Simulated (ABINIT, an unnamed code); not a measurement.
# How the form of the self-energy moves the gap of BaO2 (I4/mmm)

Aim: compare treatments of exchange, screening and correlation for the gap of BaO2 (I4/mmm).

Main program and level: ABINIT 10.8.3; LDA and many-body steps on it, plane waves.

### Step 1. Starting point

It takes space group I4/mmm (No. 139, tetragonal). Conventional cell: a = 3.802 Å, b = 3.802 Å, c = 6.779 Å, α = 90.00°, β = 90.00°, γ = 90.00°. Nearest to Ba lie 10 O at 2.65 to 2.79 Å. Nearest to O lie 1 O at 1.48 Å and 5 Ba at 2.65 to 2.79 Å. Farther neighbours and most contacts between anions are not listed.

The cell and positions come from the Crystallography Open Database and are kept as given unless a step says otherwise. Spin-orbit coupling is left out unless a step names it.

### Step 2. Empty states on the mesh, 4×4×4 mesh, 130 bands

This step: ABINIT 10.8.3; DFT, LDA, plane waves, norm-conserving pseudopotentials.

The sums over transitions need many empty states on a uniform mesh; this step solves for them.

Input file run.abi:

```
acell 3*1.0 Angstrom
rprim 
  -1.900800000000 1.900800000000 3.389300000000
  1.900800000000 -1.900800000000 3.389300000000
  1.900800000000 1.900800000000 -3.389300000000
ntypat 2
znucl 56 8
natom 3
typat 1 2 2
xred 
  0.000000000000 0.000000000000 0.000000000000
  0.390700000000 0.390700000000 0.000000000000
  0.609300000000 0.609300000000 0.000000000000
pp_dirpath "pseudos"
pseudos "Ba.upf, O.upf"
ecut 36
ngkpt 4 4 4
nshiftk 1
shiftk 0 0 0
kptopt 1
chksymbreak 0
irdden 1
istwfk *1
nband 130
prtvol 0
optdriver 6
gwr_task "HDIAGO"
paral_kgb 0
occopt 1
indata_prefix "in"
outdata_prefix "out"
tmpdata_prefix "tmp"
```

Command:

```sh
OMP_NUM_THREADS=1 mpirun -n 4 abinit run.abi > log
```

The log of the run:

```text
.Version 10.8.3 of ABINIT. v10.8.2 released Aug 2026.

 Symmetries : space group I4/m m m (#139); Bravais tI (body-center tetrag.)
[... echo of the input left out ...]
== DATASET  1 ==================================================================
-   mpi_nproc: 4, omp_nthreads: 1 (-1 if OMP is not activated)

--- !DatasetInfo
iteration_state: {dtset: 1, }
dimensions: {natom: 3, nkpt: 13, mband: 130, nsppol: 1, nspinor: 1, nspden: 1, mpw: 3438, }
cutoff_energies: {ecut:  36.0, pawecutdg:  -1.0, }
[...]
Direct band gap semiconductor
 Fundamental gap:     1.995 (eV)
   VBM:     5.349 (eV) at k: [ 5.0000E-01,  5.0000E-01,  5.0000E-01]
   CBM:     7.344 (eV) at k: [ 5.0000E-01,  5.0000E-01,  5.0000E-01]
 Direct gap:         1.995 (eV) at k: [ 5.0000E-01,  5.0000E-01,  5.0000E-01]

== END DATASET(S) ==============================================================
================================================================================

 -outvars: echo values of variables after computation  --------
           etotal      0.0000000000E+00
            nband         130
             nkpt          13
          spgroup         139
 [... the other variables as echoed above ...]

 Calculation completed.
```

The job ended after 68 s (4 MPI ranks of Intel Xeon 6975P-C (Granite Rapids), shared host; peak memory 2.8 GiB; 4.5 min of CPU time).

Numbers from this step:

- gap: 1.995 eV
- k of the valence top: 0.5, 0.5, 0.5
- k of the conduction bottom: 0.5, 0.5, 0.5
- least direct gap: 1.995 eV
- k points computed: 13
- lowest point of the top converged band, above the valence top: 86.8869 eV

On this mesh the gap is 1.995 eV.

The density comes from a self-consistent run that is not shown.

### Step 3. Screening, 4×4×4 mesh, 56 bands, screening to 114.3 eV

The RPA dielectric matrix is built and inverted for each q.

This step: RPA screening on LDA, plane waves, norm-conserving pseudopotentials.

Changes to run.abi since step 2:

```diff
@@ -21,10 +21,11 @@
 chksymbreak 0
-irdden 1
 istwfk *1
-nband 130
-prtvol 0
-optdriver 6
-gwr_task "HDIAGO"
-paral_kgb 0
 occopt 1
+irdwfk 1
+optdriver 3
+nband 56
+ecuteps 4.2
+inclvkb 2
+awtr 1
+symchi 1
 indata_prefix "in"
```

The log of the run:

```text
.Version 10.8.3 of ABINIT. v10.8.2 released Aug 2026.

 Symmetries : space group I4/m m m (#139); Bravais tI (body-center tetrag.)
[... echo of the input left out ...]
== DATASET  1 ==================================================================
-   mpi_nproc: 4, omp_nthreads: 1 (-1 if OMP is not activated)

--- !DatasetInfo
iteration_state: {dtset: 1, }
dimensions: {natom: 3, nkpt: 13, mband: 56, nsppol: 1, nspinor: 1, nspden: 1, mpw: 3438, }
cutoff_energies: {ecut:  36.0, pawecutdg:  -1.0, }
electrons: {nelect:   2.20000000E+01, charge:   0.00000000E+00, occopt:   1.00000000E+00, tsmear:   1.00000000E-02, }

 SCREENING: Calculation of the susceptibility and dielectric matrices

 Based on a program developped by R.W. Godby, V. Olevano, G. Onida, and L. Reining.
 Incorporated in ABINIT by V. Olevano, G.-M. Rignanese, and M. Torrent.
.Using double precision arithmetic ; gwpc =  8

[... cell and pseudopotentials left out ...]
--------------------------------------------------------------------------------

 ==== K-mesh for the wavefunctions ====
 Number of points in the irreducible wedge :    13
[... list of points left out ...]
 Together with 16 symmetry operations and time-reversal symmetry
 yields    64 points in the full Brillouin Zone.

 ==== Q-mesh for the screening function ====
 Number of points in the irreducible wedge :    13
[... list of points left out ...]
 Together with 16 symmetry operations and time-reversal symmetry
 yields    64 points in the full Brillouin Zone.

 setmesh: FFT mesh size selected  =    45x   45x   45
          total number of points  =        91125

 vcoul_init : cutoff-mode = AUXILIARY_FUNCTION
 q-points for optical limit:   1
     1)      0.000010    0.000020    0.000030

- screening: taking advantage of time-reversal symmetry
- Maximum band index for partially occupied states nbvw = 11
- Remaining bands to be divided among processors   nbcw = 45
- Number of bands treated by each node ~11

 Number of electrons calculated from density =   22.0000; Expected =   22.0000
 average of density, n =  0.066555
 r_s =    1.5308
 omega_plasma =   24.8855 [eV]

 calculating chi0 at frequencies [eV] :
  1    0.000000E+00    0.000000E+00
  2    0.000000E+00    2.488555E+01

--------------------------------------------------------------------------------
  q-point number  1        q = ( 0.000000, 0.000000, 0.000000) [r.l.u.]
--------------------------------------------------------------------------------
[... chi0 elements left out ...]
 For q-point:  0.000010 0.000020 0.000030
  dielectric constant =   3.4515
  dielectric constant without local fields =   3.8082

  Average fulfillment of the sum rule on Im[epsilon] for q-point    1 :     55.46  [%]
[... wings left out ...]
  q-point number  2        q = ( 0.250000, 0.000000, 0.000000) [r.l.u.]
--------------------------------------------------------------------------------
[... chi0 elements left out ...]
  Average fulfillment of the sum rule on Im[epsilon] for q-point    2 :     73.42  [%]

 [... 11 further q-points ...]
```

Run time: 67 s. Hardware: 4 MPI ranks; peak memory 2.1 GiB; 4.4 min of CPU time.

Numbers from this step:

| Item | Value |
| --- | --- |
| ε∞ with local fields, on this mesh, along the program's q direction | 3.451 |
| the same without local fields | 3.808 |
| plasma frequency | 24.89 eV |
| plane waves in the screening matrix | 129 |

Local fields lower ε∞ by 9 %.

### Step 4. G0W0, Godby-Needs plasmon pole

The self-energy is evaluated for the states that the input lists, and the levels follow from it, in one-shot runs by the linearised quasiparticle equation.

This step: G0W0 on LDA, plane waves, norm-conserving pseudopotentials.

Changes to run.abi since step 3:

```diff
@@ -24,8 +24,17 @@
 irdwfk 1
-optdriver 3
+optdriver 4
 nband 56
+gwcalctyp 0
+ecutsigx 36
+symsigma 1
+nkptgw 2
+kptgw 
+  0.5000000000 0.5000000000 0.5000000000
+  0.0000000000 0.0000000000 0.0000000000
+bdgw 
+  10 13
+  10 13
 ecuteps 4.2
-inclvkb 2
-awtr 1
-symchi 1
+irdscr 1
+ppmodel 1
 indata_prefix "in"
```

The log of the run:

```text
.Version 10.8.3 of ABINIT. v10.8.2 released Aug 2026.

 Symmetries : space group I4/m m m (#139); Bravais tI (body-center tetrag.)
[... echo of the input left out ...]
== DATASET  1 ==================================================================
-   mpi_nproc: 4, omp_nthreads: 1 (-1 if OMP is not activated)

--- !DatasetInfo
iteration_state: {dtset: 1, }
dimensions: {natom: 3, nkpt: 13, mband: 56, nsppol: 1, nspinor: 1, nspden: 1, mpw: 3438, }
cutoff_energies: {ecut:  36.0, pawecutdg:  -1.0, }
electrons: {nelect:   2.20000000E+01, charge:   0.00000000E+00, occopt:   1.00000000E+00, tsmear:   1.00000000E-02, }

 SIGMA: Calculation of the GW corrections

 Based on a program developped by R.W. Godby, V. Olevano, G. Onida, and L. Reining.
 Incorporated in ABINIT by V. Olevano, G.-M. Rignanese, and M. Torrent.
.Using double precision arithmetic ; gwpc =  8

[... cell and pseudopotentials left out ...]
--------------------------------------------------------------------------------

 ==== K-mesh for the wavefunctions ====
 Number of points in the irreducible wedge :    13
[... list of points left out ...]
 Together with 16 symmetry operations and time-reversal symmetry
 yields    64 points in the full Brillouin Zone.

 ==== Q-mesh for screening function ====
 Number of points in the irreducible wedge :    13
[... list of points left out ...]
 Together with 16 symmetry operations and time-reversal symmetry
 yields    64 points in the full Brillouin Zone.

 vcoul_init : cutoff-mode = AUXILIARY_FUNCTION
 q-points for optical limit:   1
     1)      0.000010    0.000020    0.000030
 setmesh: FFT mesh size selected  =    72x   72x   72
          total number of points  =       373248

 Number of electrons calculated from density =   22.0000; Expected =   22.0000
 average of density, n =  0.066555
 r_s =    1.5308
 omega_plasma =   24.8855 [eV]

 === KS Band Gaps ===
  >>>> For spin  1
   Minimum direct gap =   1.9955 [eV], located at k-point      :   0.5000  0.5000  0.5000
   Fundamental gap    =   1.9955 [eV], Top of valence bands at :   0.5000  0.5000  0.5000
                                       Bottom of conduction at :   0.5000  0.5000  0.5000
 SIGMA fundamental parameters:
 PLASMON POLE MODEL  1
 number of plane-waves for SigmaX                 3385
 number of plane-waves for SigmaC and W            129
 number of plane-waves for wavefunctions          3385
 number of bands                                    56
 number of independent spin polarizations            1
 number of spinorial components                      1
 number of k-points in IBZ                          13
 number of q-points in IBZ                          13
 number of symmetry operations                      16
 number of k-points in BZ                           64
 number of q-points in BZ                           64
 number of frequencies for dSigma/dE                 9
 frequency step for dSigma/dE [eV]                0.25
 number of omega for Sigma on real axis              0
 max omega for Sigma on real axis  [eV]           0.00
 zcut for avoiding poles [eV]                     0.10

 EPSILON^-1 parameters (SCR file):
 dimension of the eps^-1 matrix on file            129
 dimension of the eps^-1 matrix used               129
 number of plane-waves for wavefunctions          3385
 number of bands                                    56
 number of q-points in IBZ                          13
 number of frequencies                               2
 number of real frequencies                          1
 number of imag frequencies                          1

 matrix elements of self-energy operator (all in [eV])

 Perturbative Calculation

--- !SelfEnergy_ee
iteration_state: {dtset: 1, }
kpoint     : [   0.500,    0.500,    0.500, ]
spin       : 1
KS_gap     :    1.995
QP_gap     :    3.847
Delta_QP_KS:    1.852
data: !SigmaeeData |
     Band     E0 <VxcDFT>   SigX SigC(E0)      Z dSigC/dE  Sig(E)    E-E0       E
       10   5.349 -19.887 -25.615   4.973   0.784  -0.276 -20.479  -0.592   4.756
       11   5.349 -19.887 -25.615   4.973   0.784  -0.276 -20.479  -0.592   4.756
       12   7.344  -9.380  -4.470  -3.449   0.862  -0.160  -8.121   1.260   8.604
       13   9.523 -19.139 -12.076  -4.149   0.791  -0.265 -16.835   2.304  11.827

--- !SelfEnergy_ee
iteration_state: {dtset: 1, }
kpoint     : [   0.000,    0.000,    0.000, ]
spin       : 1
KS_gap     :    4.392
QP_gap     :    6.583
Delta_QP_KS:    2.191
data: !SigmaeeData |
     Band     E0 <VxcDFT>   SigX SigC(E0)      Z dSigC/dE  Sig(E)    E-E0       E
       10   4.146 -17.593 -23.245   4.657   0.788  -0.269 -18.377  -0.784   3.362
       11   4.146 -17.593 -23.245   4.657   0.788  -0.269 -18.377  -0.784   3.362
       12   8.538  -9.924  -4.713  -3.573   0.859  -0.164  -8.516   1.407   9.945
       13   9.789 -10.366  -5.172  -3.599   0.857  -0.167  -9.000   1.366  11.156

== END DATASET(S) ==============================================================
================================================================================

 -outvars: echo values of variables after computation  --------
           etotal      0.0000000000E+00
            nband          56
             nkpt          13
          spgroup         139
 [... the other variables as echoed above ...]

 Calculation completed.
```

Elapsed: 8.6 s, on 4 MPI ranks; peak memory 1.9 GiB.

Numbers from this step:

| Quantity | Value |
| --- | --- |
| G0W0 gap on the points computed | 3.848 eV |
| starting gap on the mesh | 1.995 eV |
| k of the valence top | 0.5, 0.5, 0.5 |
| k of the conduction bottom | 0.5, 0.5, 0.5 |
| Z at the valence top | 0.784 |
| Z at the conduction bottom | 0.862 |
| least direct G0W0 gap on the computed points | 3.848 eV |

The gap on the mesh goes from 2.00 eV to 3.85 eV, a correction of +1.85 eV.

### Step 5. G0W0, Hybertsen-Louie plasmon pole

Changes to run.abi since step 4:

```diff
@@ -38,3 +38,3 @@
 irdscr 1
-ppmodel 1
+ppmodel 2
 indata_prefix "in"
```

The log of the run:

```text
.Version 10.8.3 of ABINIT. v10.8.2 released Aug 2026.

 Symmetries : space group I4/m m m (#139); Bravais tI (body-center tetrag.)
[... echo of the input left out ...]
== DATASET  1 ==================================================================
-   mpi_nproc: 4, omp_nthreads: 1 (-1 if OMP is not activated)

--- !DatasetInfo
iteration_state: {dtset: 1, }
dimensions: {natom: 3, nkpt: 13, mband: 56, nsppol: 1, nspinor: 1, nspden: 1, mpw: 3438, }
cutoff_energies: {ecut:  36.0, pawecutdg:  -1.0, }
electrons: {nelect:   2.20000000E+01, charge:   0.00000000E+00, occopt:   1.00000000E+00, tsmear:   1.00000000E-02, }

 SIGMA: Calculation of the GW corrections

 Based on a program developped by R.W. Godby, V. Olevano, G. Onida, and L. Reining.
 Incorporated in ABINIT by V. Olevano, G.-M. Rignanese, and M. Torrent.
.Using double precision arithmetic ; gwpc =  8

[... cell and pseudopotentials left out ...]
--------------------------------------------------------------------------------

 ==== K-mesh for the wavefunctions ====
 Number of points in the irreducible wedge :    13
[... list of points left out ...]
 Together with 16 symmetry operations and time-reversal symmetry
 yields    64 points in the full Brillouin Zone.

 ==== Q-mesh for screening function ====
 Number of points in the irreducible wedge :    13
[... list of points left out ...]
 Together with 16 symmetry operations and time-reversal symmetry
 yields    64 points in the full Brillouin Zone.

 vcoul_init : cutoff-mode = AUXILIARY_FUNCTION
 q-points for optical limit:   1
     1)      0.000010    0.000020    0.000030
 setmesh: FFT mesh size selected  =    72x   72x   72
          total number of points  =       373248

 Number of electrons calculated from density =   22.0000; Expected =   22.0000
[...]
number of omega for Sigma on real axis              0
 max omega for Sigma on real axis  [eV]           0.00
 zcut for avoiding poles [eV]                     0.10

 EPSILON^-1 parameters (SCR file):
 dimension of the eps^-1 matrix on file            129
 dimension of the eps^-1 matrix used               129
 number of plane-waves for wavefunctions          3385
 number of bands                                    56
 number of q-points in IBZ                          13
 number of frequencies                               2
 number of real frequencies                          1
 number of imag frequencies                          1

 matrix elements of self-energy operator (all in [eV])

 Perturbative Calculation

--- !SelfEnergy_ee
iteration_state: {dtset: 1, }
kpoint     : [   0.500,    0.500,    0.500, ]
spin       : 1
KS_gap     :    1.995
QP_gap     :    4.143
Delta_QP_KS:    2.148
data: !SigmaeeData |
     Band     E0 <VxcDFT>   SigX SigC(E0)      Z dSigC/dE  Sig(E)    E-E0       E
       10   5.349 -19.887 -25.615   4.533   0.844  -0.184 -20.896  -1.009   4.339
       11   5.349 -19.887 -25.615   4.533   0.844  -0.184 -20.896  -1.009   4.339
       12   7.344  -9.380  -4.470  -3.626   0.886  -0.129  -8.242   1.138   8.482
[...]
--- !SelfEnergy_ee
iteration_state: {dtset: 1, }
kpoint     : [   0.000,    0.000,    0.000, ]
spin       : 1
KS_gap     :    4.392
QP_gap     :    6.925
Delta_QP_KS:    2.533
data: !SigmaeeData |
     Band     E0 <VxcDFT>   SigX SigC(E0)      Z dSigC/dE  Sig(E)    E-E0       E
[...]
12   8.538  -9.924  -4.713  -3.738   0.884  -0.131  -8.621   1.303   9.840
       13   9.789 -10.366  -5.172  -3.784   0.883  -0.133  -9.121   1.245  11.034

== END DATASET(S) ==============================================================
================================================================================

 -outvars: echo values of variables after computation  --------
           etotal      0.0000000000E+00
            nband          56
             nkpt          13
          spgroup         139
 [... the other variables as echoed above ...]

 Calculation completed.
```

Wall time 9.3 s (4 MPI ranks); peak memory 1.9 GiB.

This step gave:

| Item | Value |
| --- | --- |
| G0W0 gap on the points computed | 4.143 eV |
| starting gap on the mesh | 1.995 eV |
| k of the valence top | 0.5, 0.5, 0.5 |
| k of the conduction bottom | 0.5, 0.5, 0.5 |
| Z at the valence top | 0.844 |
| Z at the conduction bottom | 0.886 |
| least direct G0W0 gap on the computed points | 4.143 eV |

Against G0W0 in ABINIT (4×4×4 mesh, 56 bands, screening to 114.3 eV, Godby-Needs plasmon pole), the gap moves by +0.295 eV.

### Step 6. G0W0, von der Linden-Horsch plasmon pole

Changes to run.abi since step 5:

```diff
@@ -38,3 +38,3 @@
 irdscr 1
-ppmodel 2
+ppmodel 3
 indata_prefix "in"
```

The log of the run:

```text
.Version 10.8.3 of ABINIT. v10.8.2 released Aug 2026.

 Symmetries : space group I4/m m m (#139); Bravais tI (body-center tetrag.)
[... echo of the input left out ...]
== DATASET  1 ==================================================================
-   mpi_nproc: 4, omp_nthreads: 1 (-1 if OMP is not activated)

--- !DatasetInfo
iteration_state: {dtset: 1, }
dimensions: {natom: 3, nkpt: 13, mband: 56, nsppol: 1, nspinor: 1, nspden: 1, mpw: 3438, }
cutoff_energies: {ecut:  36.0, pawecutdg:  -1.0, }
[...]
Band     E0 <VxcDFT>   SigX SigC(E0)      Z dSigC/dE  Sig(E)    E-E0       E
[...]
12   8.538  -9.924  -4.713  -3.824   0.904  -0.106  -8.670   1.254   9.792
       13   9.789 -10.366  -5.172  -3.827   0.903  -0.108  -9.132   1.234  11.023

== END DATASET(S) ==============================================================
================================================================================

 -outvars: echo values of variables after computation  --------
           etotal      0.0000000000E+00
            nband          56
             nkpt          13
          spgroup         139
 [... the other variables as echoed above ...]

 Calculation completed.
```

It took 9.4 s on 4 MPI ranks; peak memory 2 GiB; 36 s of CPU time.

This step gave:

```yaml
g0w0_gap_on_the_points_computed: 3.751 eV
starting_gap_on_the_mesh: 1.995 eV
k_of_the_valence_top: 0.5, 0.5, 0.5
k_of_the_conduction_bottom: 0.5, 0.5, 0.5
least_direct_g0w0_gap_on_the_computed_points: 3.751 eV
```

Against G0W0 in ABINIT (4×4×4 mesh, 56 bands, screening to 114.3 eV, Godby-Needs plasmon pole), the gap moves by −0.097 eV.

(Continued in part 2 of 2.)

[Paths, hosts, dates, memory and timing lines, banners, echoed tables and standing remarks are left out of the program output.]

[Logs are printed without paths, hosts, clocks, repeated set-up lines and the standing remarks that a program may print on its own settings, such as how far it seeks lower states.]

[Runs of the session that timed out or met a known fault of the program may be left out.]

[Hosts, paths, dates, database ids (printed as entryN), source tags and the programs' standing remarks are cut or masked in the printed files.]

[G0W0 gaps are taken among the corrected bands and points alone; a level outside them can change the order at an edge.]

[Where the unnamed code stands beside ABINIT at settings called matched, ABINIT's density can come from a denser mesh and the files from another edition; pairs whose starting gaps differed by over 0.03 eV were left out, so agreement reads better than it is.]
